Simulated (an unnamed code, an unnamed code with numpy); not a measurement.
# Electron–phonon renormalisation of the gap of MgI2, part 3 of 4

Aim: by how much do lattice vibrations shift the gap of MgI2 at 0 K and on heating?

unnamed code; DFT LDA, scalar-relativistic, plane waves, PAW; PAW set soft_1.

So far, highest frequency (cm⁻¹): step 5 (phonons) 267.

The database entry behind the starting cell has ideal inner coordinates that were not refined, so it need not match the best structure at ambient conditions.

## 7. Displaced supercell, sign 1

All modes are displaced at once by their r.m.s. amplitudes at 0 K with random signs.

Contents of input.yaml:

```yaml
crystal:
  lattice:
    - [12.4199997026, -1.0e-10, 0.0]
    - [-6.2099998512, 10.7560352575, 0.0]
    - [0.0, 0.0, 6.88]
  atoms:
    - { symbol: Mg, position: [0.0069817575, -0.0061168119, -0.0076214032] }
    - { symbol: Mg, position: [0.3268574877, 0.0039055914, -0.0032444171] }
    - { symbol: Mg, position: [0.6665608749, -0.0073053358, 0.007675077] }
    - { symbol: Mg, position: [0.0068063145, 0.3383521427, -0.0002871054] }
    - { symbol: Mg, position: [0.3336790268, 0.33731437, 0.0071152092] }
    - { symbol: Mg, position: [0.6619439835, 0.3359824627, 0.0047389622] }
    - { symbol: Mg, position: [-0.0008631649, 0.655521435, -0.0042168107] }
    - { symbol: Mg, position: [0.3341520057, 0.6657118127, 0.0010433888] }
    - { symbol: Mg, position: [0.6739901165, 0.6688999631, 0.0162771314] }
    - { symbol: I, position: [0.112595697, 0.2233339955, 0.236363874] }
    - { symbol: I, position: [0.4459710636, 0.2259681536, 0.2368925828] }
    - { symbol: I, position: [0.7691744591, 0.2207623713, 0.235242919] }
    - { symbol: I, position: [0.1056603269, 0.5503073141, 0.2359501478] }
    - { symbol: I, position: [0.4428790318, 0.5574346638, 0.2461735489] }
    - { symbol: I, position: [0.7835018517, 0.5582869942, 0.2301175354] }
    - { symbol: I, position: [0.1196785284, 0.8900408593, 0.2361201502] }
    - { symbol: I, position: [0.4412123521, 0.8908746122, 0.2341973062] }
    - { symbol: I, position: [0.7830428442, 0.8962837839, 0.2453538975] }
    - { symbol: I, position: [0.2228590178, 0.1080045567, 0.7665823072] }
    - { symbol: I, position: [0.551339323, 0.1134377639, 0.7631864113] }
    - { symbol: I, position: [0.8947752451, 0.1082699819, 0.7691364858] }
    - { symbol: I, position: [0.2206940599, 0.4476170427, 0.7529684258] }
    - { symbol: I, position: [0.5547539013, 0.4418888239, 0.7638971685] }
    - { symbol: I, position: [0.8905895027, 0.4458360902, 0.7491234882] }
    - { symbol: I, position: [0.2178605152, 0.7702797859, 0.7606265473] }
    - { symbol: I, position: [0.5530318454, 0.7728462363, 0.7674591537] }
    - { symbol: I, position: [0.8884444532, 0.7800082725, 0.7664941513] }
kpoints:
  mp_grid: { grid: [2, 2, 2] }
hamiltonian:
  xc: lda
  pseudopotentials: { kind: paw, paw: { folder: soft_1 }, xc_functional: pbe }
scf:
  occupations: { method: gaussian, width: 0.01 }
  n_extra_bands: 8
output:
  forces: true
  stress: true
  eigenvalues: true
  eigenstates:
    kpoints:
      - [0.0, 0.0, 0.0]
      - [0.587443517, 0.412556483, 0.684289362]
      - [0.0, 0.587443517, 0.684289362]
      - [0.587443517, 0.0, 0.315710638]
  write_density: true
  write_potential: true
  elf: true
  volumetric_format: npy
```

Started as:

```console
$ dft run input.yaml --threads 4 --pin off --max-ram 10240MiB --backend cpu --events-out ev --progress --plain --runs-dir out
```

Numbers of over 12 decimals in the logs are rounded to 6 here.

The log of the run:

```text
[...]
Crystal: 27 atoms, lattice volume = 919.099 Å³
Basis set: ecut = 420 eV, 17993 PW (Γ)
Bands: 206, of which v1, the nominal top of the filled ones, is band 198 counted from 1 (197 counted from 0)
Symmetry: 1 space group operations
[...]
k-points: 8
[...]
SCF iter   1: F=—  HF=-149559.200295 eV  |F-HF|=—  |Δ(HF+E_count)|=         —  Δρ=3.90e-2  dr2=3.38e1  ethr=3.10e-3  ⟨swp⟩=6.4  Hψ=7720  notcnv=0
[...]
SCF iter   9: F=-149549.840588 eV  HF=-149549.840588 eV  |F-HF|=1.10e-8  |Δ(HF+E_count)|=   2.50e-7  Δρ=2.26e-6  dr2=3.94e-8  ethr=2.53e-11  ⟨swp⟩=18.5  Hψ=15682  notcnv=0
SCF 1 converged in 9 iterations: F = -149549.840588 eV  dr2 = 3.94e-8
[...]
SCF converged after 9 iterations
Free energy (F): -149549.840588 eV
[...]
Internal energy: -149549.840588 eV  (E = F + TS)
E sigma→0 (E₀):  -149549.840588 eV
Fermi energy:    6.475327 eV
[...]
--- Forces (eV/Å), atoms counted from 1 ---
  atom   1  Mg    -0.28503829     0.19583270     0.29168600
  atom   2  Mg     0.58958338    -0.13621796    -0.02248381
  atom   3  Mg    -0.20094409     0.25648798    -0.19068165
  atom   4  Mg    -0.23081785    -0.31220544    -0.13263413
  atom   5  Mg    -0.01138991     0.00769150    -0.11726640
  atom   6  Mg     0.27628767    -0.20867199    -0.25623023
  atom   7  Mg    -0.02016385     0.29895214    -0.18545339
  atom   8  Mg    -0.10111116     0.07030177     0.00002881
  atom   9  Mg    -0.33896217     0.06014522    -0.21059560
  atom  10  I      0.02516428    -0.03217895     0.04964722
  atom  11  I     -0.15337132    -0.02310039     0.22598270
  atom  12  I      0.24337481     0.08012384    -0.06141944
  atom  13  I      0.15988316     0.09477124     0.22720355
  atom  14  I      0.10322462     0.00253278    -0.04235061
  atom  15  I     -0.02566107    -0.04640954     0.39950076
  atom  16  I     -0.27651772    -0.20734983     0.18787376
  atom  17  I      0.05161115    -0.08872170     0.03881378
  atom  18  I      0.12899653    -0.20460347     0.06015390
  atom  19  I     -0.13552301     0.29046280    -0.39440041
  atom  20  I      0.16221921    -0.11553022     0.02850115
  atom  21  I     -0.20843681     0.08345950    -0.03207560
  atom  22  I      0.20254047    -0.09403717     0.14051392
  atom  23  I     -0.13253583     0.20728865     0.01258436
  atom  24  I     -0.07493271    -0.20377840     0.15084419
  atom  25  I      0.02190469     0.17665671    -0.01251950
  atom  26  I      0.14048074     0.08007683    -0.00425395
  atom  27  I      0.09013315    -0.23197759    -0.15099330
  max |Σ_I F_I| component: 2.39e-5 eV/Å
--- Stress (GPa, compression-positive) ---
       -0.751860      -0.003283       0.043078
       -0.003283      -0.814813      -0.158404
        0.043078      -0.158404      -0.269488
  P = ⅓ Tr σ = -0.6121 GPa (-6.121 kbar)
--- Band table (eV; the first three rows and the last of 8) ---
  k-point 0: bands = [... 194 lower, 4.4721, 4.6762, 4.7188, 4.7901, 8.2573, 8.5593, 8.5739, 8.6237, ... 4 higher]
  k-point 1: bands = [... 194 lower, 4.3538, 4.3792, 4.5956, 4.6180, 8.4904, 8.5039, 8.5521, 8.6016, ... 4 higher]
  k-point 2: bands = [... 194 lower, 4.5916, 4.6183, 4.6394, 4.7580, 8.2441, 8.7213, 8.7669, 8.8418, ... 4 higher]
  k-point 7: bands = [... 194 lower, 4.2783, 4.2930, 4.4458, 4.5422, 8.1968, 8.9043, 8.9718, 8.9792, ... 4 higher]
```

It took 81 s on 4 threads of Arm Neoverse V2, shared host; peak memory 4.5 GiB; 5.3 min of CPU time.

This step gave:

```
free energy     : -149549.8406 eV
pressure        : -0.6121 GPa
energy per atom : -5538.8830 eV
```

From the run's Fermi level; bands 1 to 198 are filled. Levels at the listed points:

```csv
k1,k2,k3,band 196 (eV),band 197 (eV),band 198 (eV),band 199 (eV),band 200 (eV),band 201 (eV)
0,0,0,-1.799,-1.756,-1.685,1.782,2.084,2.099
0.5874,0.4126,0.6843,-2.047,-1.987,-1.874,1.666,2.362,2.409
0,0.5874,0.6843,-2.022,-1.98,-1.911,1.647,2.369,2.416
0.5874,0,0.3157,-2.017,-1.971,-1.892,1.662,2.365,2.398
```

Force (size) by element, in eV/Å:

```csv
element,atoms,mean,spread (r.m.s.),least,largest
Mg,9,0.364,0.146,0.118,0.606
I,18,0.250,0.107,0.064,0.508
```

The atoms with the largest values:

```csv
atom,"x, y, z (Å)",force (eV/Å)
Mg2,"4.04, 0.04, -0.02","0.590, -0.136, -0.022"
I19,"2.10, 1.16, 5.27","-0.136, 0.290, -0.394"
Mg1,"0.12, -0.07, -0.05","-0.285, 0.196, 0.292"
Mg6,"6.13, 3.61, 0.03","0.276, -0.209, -0.256"
Mg4,"-2.02, 3.64, 0.00","-0.231, -0.312, -0.133"
Mg9,"4.22, 7.19, 0.11","-0.339, 0.060, -0.211"
I15,"6.26, 6.00, 1.58","-0.026, -0.046, 0.400"
I16,"-4.04, 9.57, 1.62","-0.277, -0.207, 0.188"
```

Valence density in the ab plane at fractional z = 0.001, with atoms of Mg within 0.2 Å of it. It is the smooth field of the valence electrons, not physical close to the nuclei.

Values in e/Å³, 13 rows by 16 columns, each cell a mean:
```
 5  0  0  0  2  4  0  0  0  0  8  2  0  0  0  4
 0  0  0  0  0  0  0  0  0  0  0  0  0  0  0  0
 0  0  0  0  0  0  0  0  0  0  0  0  0  0  0  0
 2  0  0  0  0  3  1  0  0  0  2  3  0  0  0  0
10  0  0  0  2 12  1  0  0  0  9  4  0  0  0  7
 0  0  0  0  0  0  0  0  0  0  0  0  0  0  0  0
 0  0  0  0  0  0  0  0  0  0  0  0  0  0  0  0
 1  0  0  0  0  1  0  0  0  0  0  1  0  0  0  0
13  0  0  0  2 14  1  0  0  0 13  4  0  0  0  4
 0  0  0  0  0  1  0  0  0  0  1  0  0  0  0  1
 0  0  0  0  0  0  0  0  0  0  0  0  0  0  0  0
 0  0  0  0  0  0  0  0  0  0  0  0  0  0  0  0
 9  0  0  0  1 11  1  0  0  0  6  4  0  0  0  1
```
Columns run along a (12.4 Å), rows up along b (12.4 Å). Atoms in or near the plane, at fractional coordinates: Mg at (0.01, 0.99), Mg at (0.33, 0.00), Mg at (0.67, 0.99), Mg at (0.01, 0.34), Mg at (0.33, 0.34), Mg at (0.66, 0.34), Mg at (0.00, 0.66), Mg at (0.33, 0.67), Mg at (0.67, 0.67).

ELF in the ab plane at fractional z = 0.001, with atoms of Mg within 0.2 Å of it. It is the smooth field of the valence electrons, not physical close to the nuclei.

Values, 13 rows by 16 columns, each cell a mean:
```
0.18 0.19 0.26 0.17 0.17 0.18 0.19 0.27 0.22 0.11 0.24 0.15 0.21 0.20 0.10 0.22
0.15 0.37 0.33 0.17 0.14 0.14 0.35 0.37 0.19 0.18 0.13 0.20 0.32 0.19 0.19 0.16
0.14 0.22 0.17 0.29 0.25 0.14 0.22 0.18 0.30 0.39 0.18 0.14 0.16 0.25 0.41 0.23
0.18 0.09 0.24 0.29 0.18 0.18 0.13 0.20 0.31 0.27 0.16 0.20 0.11 0.27 0.26 0.14
0.23 0.13 0.16 0.13 0.19 0.23 0.14 0.15 0.15 0.10 0.27 0.18 0.17 0.19 0.12 0.25
0.15 0.37 0.33 0.16 0.10 0.11 0.26 0.31 0.18 0.11 0.11 0.22 0.43 0.35 0.13 0.12
0.20 0.32 0.17 0.23 0.24 0.14 0.25 0.18 0.21 0.33 0.17 0.24 0.30 0.16 0.24 0.17
0.16 0.09 0.21 0.29 0.19 0.13 0.10 0.19 0.34 0.31 0.14 0.13 0.11 0.22 0.26 0.13
0.24 0.12 0.15 0.14 0.17 0.24 0.16 0.15 0.16 0.13 0.24 0.21 0.12 0.13 0.11 0.22
0.14 0.30 0.35 0.20 0.11 0.14 0.24 0.33 0.23 0.09 0.15 0.20 0.37 0.30 0.11 0.13
0.15 0.33 0.23 0.19 0.24 0.14 0.29 0.26 0.17 0.25 0.14 0.27 0.36 0.17 0.26 0.22
0.11 0.13 0.23 0.39 0.30 0.11 0.12 0.19 0.34 0.31 0.13 0.14 0.15 0.29 0.43 0.24
0.24 0.11 0.20 0.21 0.16 0.24 0.14 0.16 0.17 0.13 0.18 0.23 0.11 0.20 0.21 0.15
```
Columns run along a (12.4 Å), rows up along b (12.4 Å). Atoms in or near the plane, at fractional coordinates: Mg at (0.01, 0.99), Mg at (0.33, 0.00), Mg at (0.67, 0.99), Mg at (0.01, 0.34), Mg at (0.33, 0.34), Mg at (0.66, 0.34), Mg at (0.00, 0.66), Mg at (0.33, 0.67), Mg at (0.67, 0.67).

Electrostatic potential energy in the ab plane at fractional z = 0.001, with atoms of Mg within 0.2 Å of it. With pseudopotentials it is smooth inside the atoms' cores, unlike the true potential.

Values in eV, 13 rows by 16 columns, each cell a mean:
```
-32   4   8   5 -24 -28   4   9   8  -7 -47 -13   7   9   4 -34
  7   8   9   7   6   8   9   9   8   5   5   8   9   9   6   4
  8   7   9   9   9   8   7   8   9   9   8   6   7   9   8   9
-22  -1   8   9   3 -27 -14   6   9   7 -14 -30   1   8   8  -1
-51   1   9   6 -25 -58  -9   8   8  -3 -54 -29   5   8   3 -47
  3   8   9   6   0   2   8   9   8   4   1   6   8   8   4  -7
  8   8   9   9   9   9   8   9   9   8   9   8   8   9   8   8
-13  -2   7   9   6  -9  -6   6   9   7  -3  -9   5   9   9   4
-62  -4   8   7 -20 -66 -16   7   8  -6 -62 -33   6   9   5 -35
 -4   7   9   6  -8  -9   6   9   7  -3 -14   4   9   9   4 -11
  9   9   9   8   8   8   9   9   9   8   9   9   9   9   8   8
  5   5   8   8   8   3   3   8   9   9   7   4   6   9   9   8
-49  -8   7   7 -13 -56 -15   7   9   4 -33 -36   3   9   8 -12
```
Columns run along a (12.4 Å; values clipped at the 3rd and 97th percentile), rows up along b (12.4 Å). Atoms in or near the plane, at fractional coordinates: Mg at (0.01, 0.99), Mg at (0.33, 0.00), Mg at (0.67, 0.99), Mg at (0.01, 0.34), Mg at (0.33, 0.34), Mg at (0.66, 0.34), Mg at (0.00, 0.66), Mg at (0.33, 0.67), Mg at (0.67, 0.67).

## 8. Displaced supercell, sign -1

The mirror configuration, which cancels the odd orders.

Contents of input.yaml:

```yaml
crystal:
  lattice:
    - [12.4199997026, -1.0e-10, 0.0]
    - [-6.2099998512, 10.7560352575, 0.0]
    - [0.0, 0.0, 6.88]
  atoms:
    - { symbol: Mg, position: [-0.0069817575, 0.0061168119, 0.0076214032] }
    - { symbol: Mg, position: [0.339809179, -0.0039055914, 0.0032444171] }
    - { symbol: Mg, position: [0.6667724584, 0.0073053358, -0.007675077] }
    - { symbol: Mg, position: [-0.0068063145, 0.328314524, 0.0002871054] }
    - { symbol: Mg, position: [0.3329876399, 0.3293522967, -0.0071152092] }
    - { symbol: Mg, position: [0.6713893498, 0.330684204, -0.0047389622] }
    - { symbol: Mg, position: [0.0008631649, 0.6778118983, 0.0042168107] }
    - { symbol: Mg, position: [0.332514661, 0.6676215206, -0.0010433888] }
    - { symbol: Mg, position: [0.6593432168, 0.6644333702, -0.0162771314] }
    - { symbol: I, position: [0.1096265253, 0.2211104489, 0.241291157] }
    - { symbol: I, position: [0.4429178253, 0.2184762909, 0.2407624482] }
    - { symbol: I, position: [0.7863810965, 0.2236820731, 0.242412112] }
    - { symbol: I, position: [0.1165618953, 0.560803797, 0.2417048832] }
    - { symbol: I, position: [0.446009857, 0.5536764473, 0.2314814821] }
    - { symbol: I, position: [0.7720537039, 0.5528241169, 0.2475374956] }
    - { symbol: I, position: [0.1025436938, 0.8877369185, 0.2415348808] }
    - { symbol: I, position: [0.4476765368, 0.8869031656, 0.2434577248] }
    - { symbol: I, position: [0.7725127113, 0.8814939939, 0.2323011335] }
    - { symbol: I, position: [0.2215854266, 0.1142176655, 0.7557626618] }
    - { symbol: I, position: [0.5597717881, 0.1087844583, 0.7591585577] }
    - { symbol: I, position: [0.8830025327, 0.1139522403, 0.7532084832] }
    - { symbol: I, position: [0.2237503845, 0.4412718462, 0.7693765432] }
    - { symbol: I, position: [0.5563572098, 0.447000065, 0.7584478005] }
    - { symbol: I, position: [0.8871882751, 0.4430527987, 0.7732214808] }
    - { symbol: I, position: [0.2265839292, 0.7852757697, 0.7617184217] }
    - { symbol: I, position: [0.5580792657, 0.7827093192, 0.7548858153] }
    - { symbol: I, position: [0.8893333246, 0.775547283, 0.7558508177] }
kpoints:
  mp_grid: { grid: [2, 2, 2] }
hamiltonian:
  xc: lda
  pseudopotentials: { kind: paw, paw: { folder: soft_1 }, xc_functional: pbe }
scf:
  occupations: { method: gaussian, width: 0.01 }
  n_extra_bands: 8
output:
  forces: true
  stress: true
  eigenvalues: true
  eigenstates:
    kpoints:
      - [0.0, 0.0, 0.0]
      - [0.587443517, 0.412556483, 0.684289362]
      - [0.0, 0.587443517, 0.684289362]
      - [0.587443517, 0.0, 0.315710638]
```

The log of the run:

```text
[...]
Crystal: 27 atoms, lattice volume = 919.099 Å³
Basis set: ecut = 420 eV, 17993 PW (Γ)
Bands: 206, of which v1, the nominal top of the filled ones, is band 198 counted from 1 (197 counted from 0)
Symmetry: 1 space group operations
[...]
k-points: 8
[...]
k-point 0: bands = [... 194 lower, 4.4867, 4.6986, 4.7431, 4.7820, 8.2331, 8.5163, 8.5591, 8.6071, ... 4 higher]
  k-point 1: bands = [... 194 lower, 4.3943, 4.4103, 4.5988, 4.6476, 8.4647, 8.5017, 8.5558, 8.5908, ... 4 higher]
  k-point 2: bands = [... 194 lower, 4.6192, 4.6487, 4.6969, 4.7363, 8.2498, 8.7066, 8.7304, 8.7929, ... 4 higher]
  k-point 7: bands = [... 194 lower, 4.2534, 4.2658, 4.4444, 4.5355, 8.1574, 8.8774, 8.9348, 8.9458, ... 4 higher]
[key lines of the parts left out:]
SCF converged after 9 iterations
Free energy (F): -149549.847022 eV
Fermi energy:    6.469697 eV
P = ⅓ Tr σ = -0.8736 GPa (-8.736 kbar)
```

Wall time 75 s (4 threads); peak memory 4.1 GiB; 4.9 min of CPU time.

This step gave:

| Quantity | Value |
| --- | --- |
| free energy | -149549.8470 eV |
| pressure | -0.8736 GPa |
| energy per atom | -5538.8832 eV |

From the run's Fermi level; bands 1 to 198 are filled. Levels at the listed points:

```csv
k1,k2,k3,band 196 (eV),band 197 (eV),band 198 (eV),band 199 (eV),band 200 (eV),band 201 (eV)
0,0,0,-1.771,-1.727,-1.688,1.763,2.047,2.089
0.5874,0.4126,0.6843,-2.056,-1.98,-1.869,1.648,2.349,2.393
0,0.5874,0.6843,-2.054,-1.96,-1.85,1.655,2.362,2.376
0.5874,0,0.3157,-2.056,-1.965,-1.877,1.648,2.353,2.397
```

The run ends at a pressure of -0.87 GPa, with forces up to 0.51 eV/Å.

## 9. The gap's renormalisation

Each thermal configuration displaces all atoms of the supercell along all modes at once, with r.m.s. amplitudes and random signs, and is paired with its mirror image. A pair's edges are averaged and taken against the cell at rest. The pairs give the spread. Only the first pair of displaced runs is shown.

This step: DFT LDA, scalar-relativistic, plane waves, PAW; PAW set soft_1 (unnamed code with numpy post-processing).

This step gave:

- gap at rest: 3.376 eV
- modes left out: 0
- atoms: 27
- zero point renormalisation: -41.1 meV
- Fröhlich term left out: -119.1 meV at 0 K: isotropic Froehlich term of the waves longer than the supercell, not in the shifts above

Fixed cell; edges from the mean electrostatic potential; means over the degenerate sets; no Froehlich term for waves longer than the supercell; rows above 0 K are left out, by a rule for cells under 30 atoms. Renormalisation, by row:

```csv
T (K),pairs of lines,gap shift (meV),standard error (meV),valence edge (meV),conduction edge (meV),potential energy (meV/atom),harmonic value (meV/atom),pressure change (GPa)
0,4,-41.1,2.5,35.6,-5.5,10.58,10.48,0.15
```

## 10. Another volume, V/V0 0.985

A slightly different volume, for the modes' and the gap's change with it.

This step: DFT LDA, scalar-relativistic, plane waves, PAW; PAW set soft_1 (unnamed code).

System of this step: MgI2. The structure is trigonal, space group P-3m1 (No. 164). The conventional cell has a = 4.119 Å, b = 4.119 Å, c = 6.845 Å, α = 90.00°, β = 90.00°, γ = 120.00°. Mg has 6 I at 2.89 Å nearest. Nearest to I lie 3 Mg at 2.89 Å. Farther neighbours and most contacts between anions are not listed.

Contents of input.yaml:

```yaml
crystal:
  lattice:
    - [4.1191955302, 0.0, 0.0]
    - [-2.0595977651, 3.5673279723, 0.0]
    - [0.0, 0.0, 6.8454265522]
  atoms:
    - { symbol: Mg, position: [0.0, 0.0, 0.0] }
    - { symbol: I, position: [0.3333333333, 0.6666666667, 0.2388275155] }
    - { symbol: I, position: [0.6666666667, 0.3333333333, 0.7611724845] }
kpoints:
  mp_grid: { grid: [6, 6, 4] }
hamiltonian:
  xc: lda
  pseudopotentials: { kind: paw, paw: { folder: soft_1 }, xc_functional: pbe }
scf:
  occupations: { method: fixed }
output:
  forces: true
  stress: true
  eigenvalues: true
relax:
  adjacent_minimum: "off"
  f_tol: 0.001
  max_steps: 60
  cell: { stress_tol: 0.01, fix: [volume] }
```

The log of the run:

```text
[...]
Crystal: 3 atoms, lattice volume = 100.590 Å³
Basis set: ecut = 420 eV, 1967 PW (Γ)
Bands: 27, of which v1, the nominal top of the filled ones, is band 22 counted from 1 (21 counted from 0)
Symmetry: 12 space group operations
[...]
k-points: 24 of 144
[...]
F+E_penalty+E_count = -16616.68926098 eV   max|allowed force component| = 9.803e-5 eV/Å   (the final SCF, on the basis selected at the relaxed cell)
  cell:  # Å, volume = 100.5903 Å³
    - [4.106067, 0, 0]
    - [-2.053034, 3.555959, 0]
    - [0, 0, 6.889270]
  atoms:
    - { symbol: Mg, position: [0, 0, -1.6894233083929566e-19] }
    - { symbol: I, position: [0.333333, 0.666667, 0.240203] }
    - { symbol: I, position: [0.666667, 0.333333, 0.759797] }
[key lines of the parts left out:]
SCF converged after 6 iterations
Free energy (F): -16616.689261 eV
Fermi energy:    4.890606 eV
P = ⅓ Tr σ = -0.5861 GPa (-5.861 kbar)
```

Wall time 4.6 s (4 threads); peak memory 0.39 GiB; 16 s of CPU time.

Relaxation path:

```csv
step,energy less that of the first step (eV),largest force component (eV/Å),pressure (GPa),volume (Å³)
1,0.0000,0.0764,-0.45,100.59
2,-0.0005,0.0744,-0.82,100.59
3,-0.0015,0.0042,-0.63,100.59
4,-0.0015,0.0007,-0.60,100.59
5,-0.0016,0.0001,-0.59,100.59
6*,-0.0015,0.0001,-0.59,100.59
```

Relaxation steps marked * repeat the geometry before them on a plane-wave basis chosen anew for their cell, so energy and pressure can jump there.

The run keeps the 12 symmetry operations that it works with, so distortions that break them were not tested.

```csv
"conventional cell, symmetrised",before,after,change
a (Å),4.119,4.106,-0.3 %
b (Å),4.119,4.106,-0.3 %
c (Å),6.845,6.889,+0.6 %
volume (Å³/atom),33.53,33.53,+0.0 %
```

Final coordinates:

```
Mg I
1.0
     4.10607    0.00000    0.00000
    -2.05303    3.55596    0.00000
     0.00000    0.00000    6.88927
Mg I
1 2
Direct
  0.00000 0.00000 0.00000
  0.33333 0.66667 0.24020
  0.66667 0.33333 0.75980
```

This step gave:

| Item | Value |
| --- | --- |
| free energy | -16616.6893 eV |
| pressure | -0.5861 GPa |
| energy per atom | -5538.8964 eV |
| volume per atom | 33.53 Å³/atom |
| gap on the ground-state mesh | 3.458 eV |
| direct gap on the ground-state mesh | 3.619 eV |

The relaxation ends with a largest force component of 9.8e-5 eV/Å.

(Part 3 of 4 ends here.)

[Launcher and loader lines and one remark on files are left out of these logs.]

[Logs are printed without paths, hosts, clocks, repeated set-up lines and the standing remarks that a program may print on its own settings, such as how far it seeks lower states.]

[Hosts, paths, dates, database ids (printed as entryN), source tags and the programs' standing remarks are cut or masked in the printed files.]
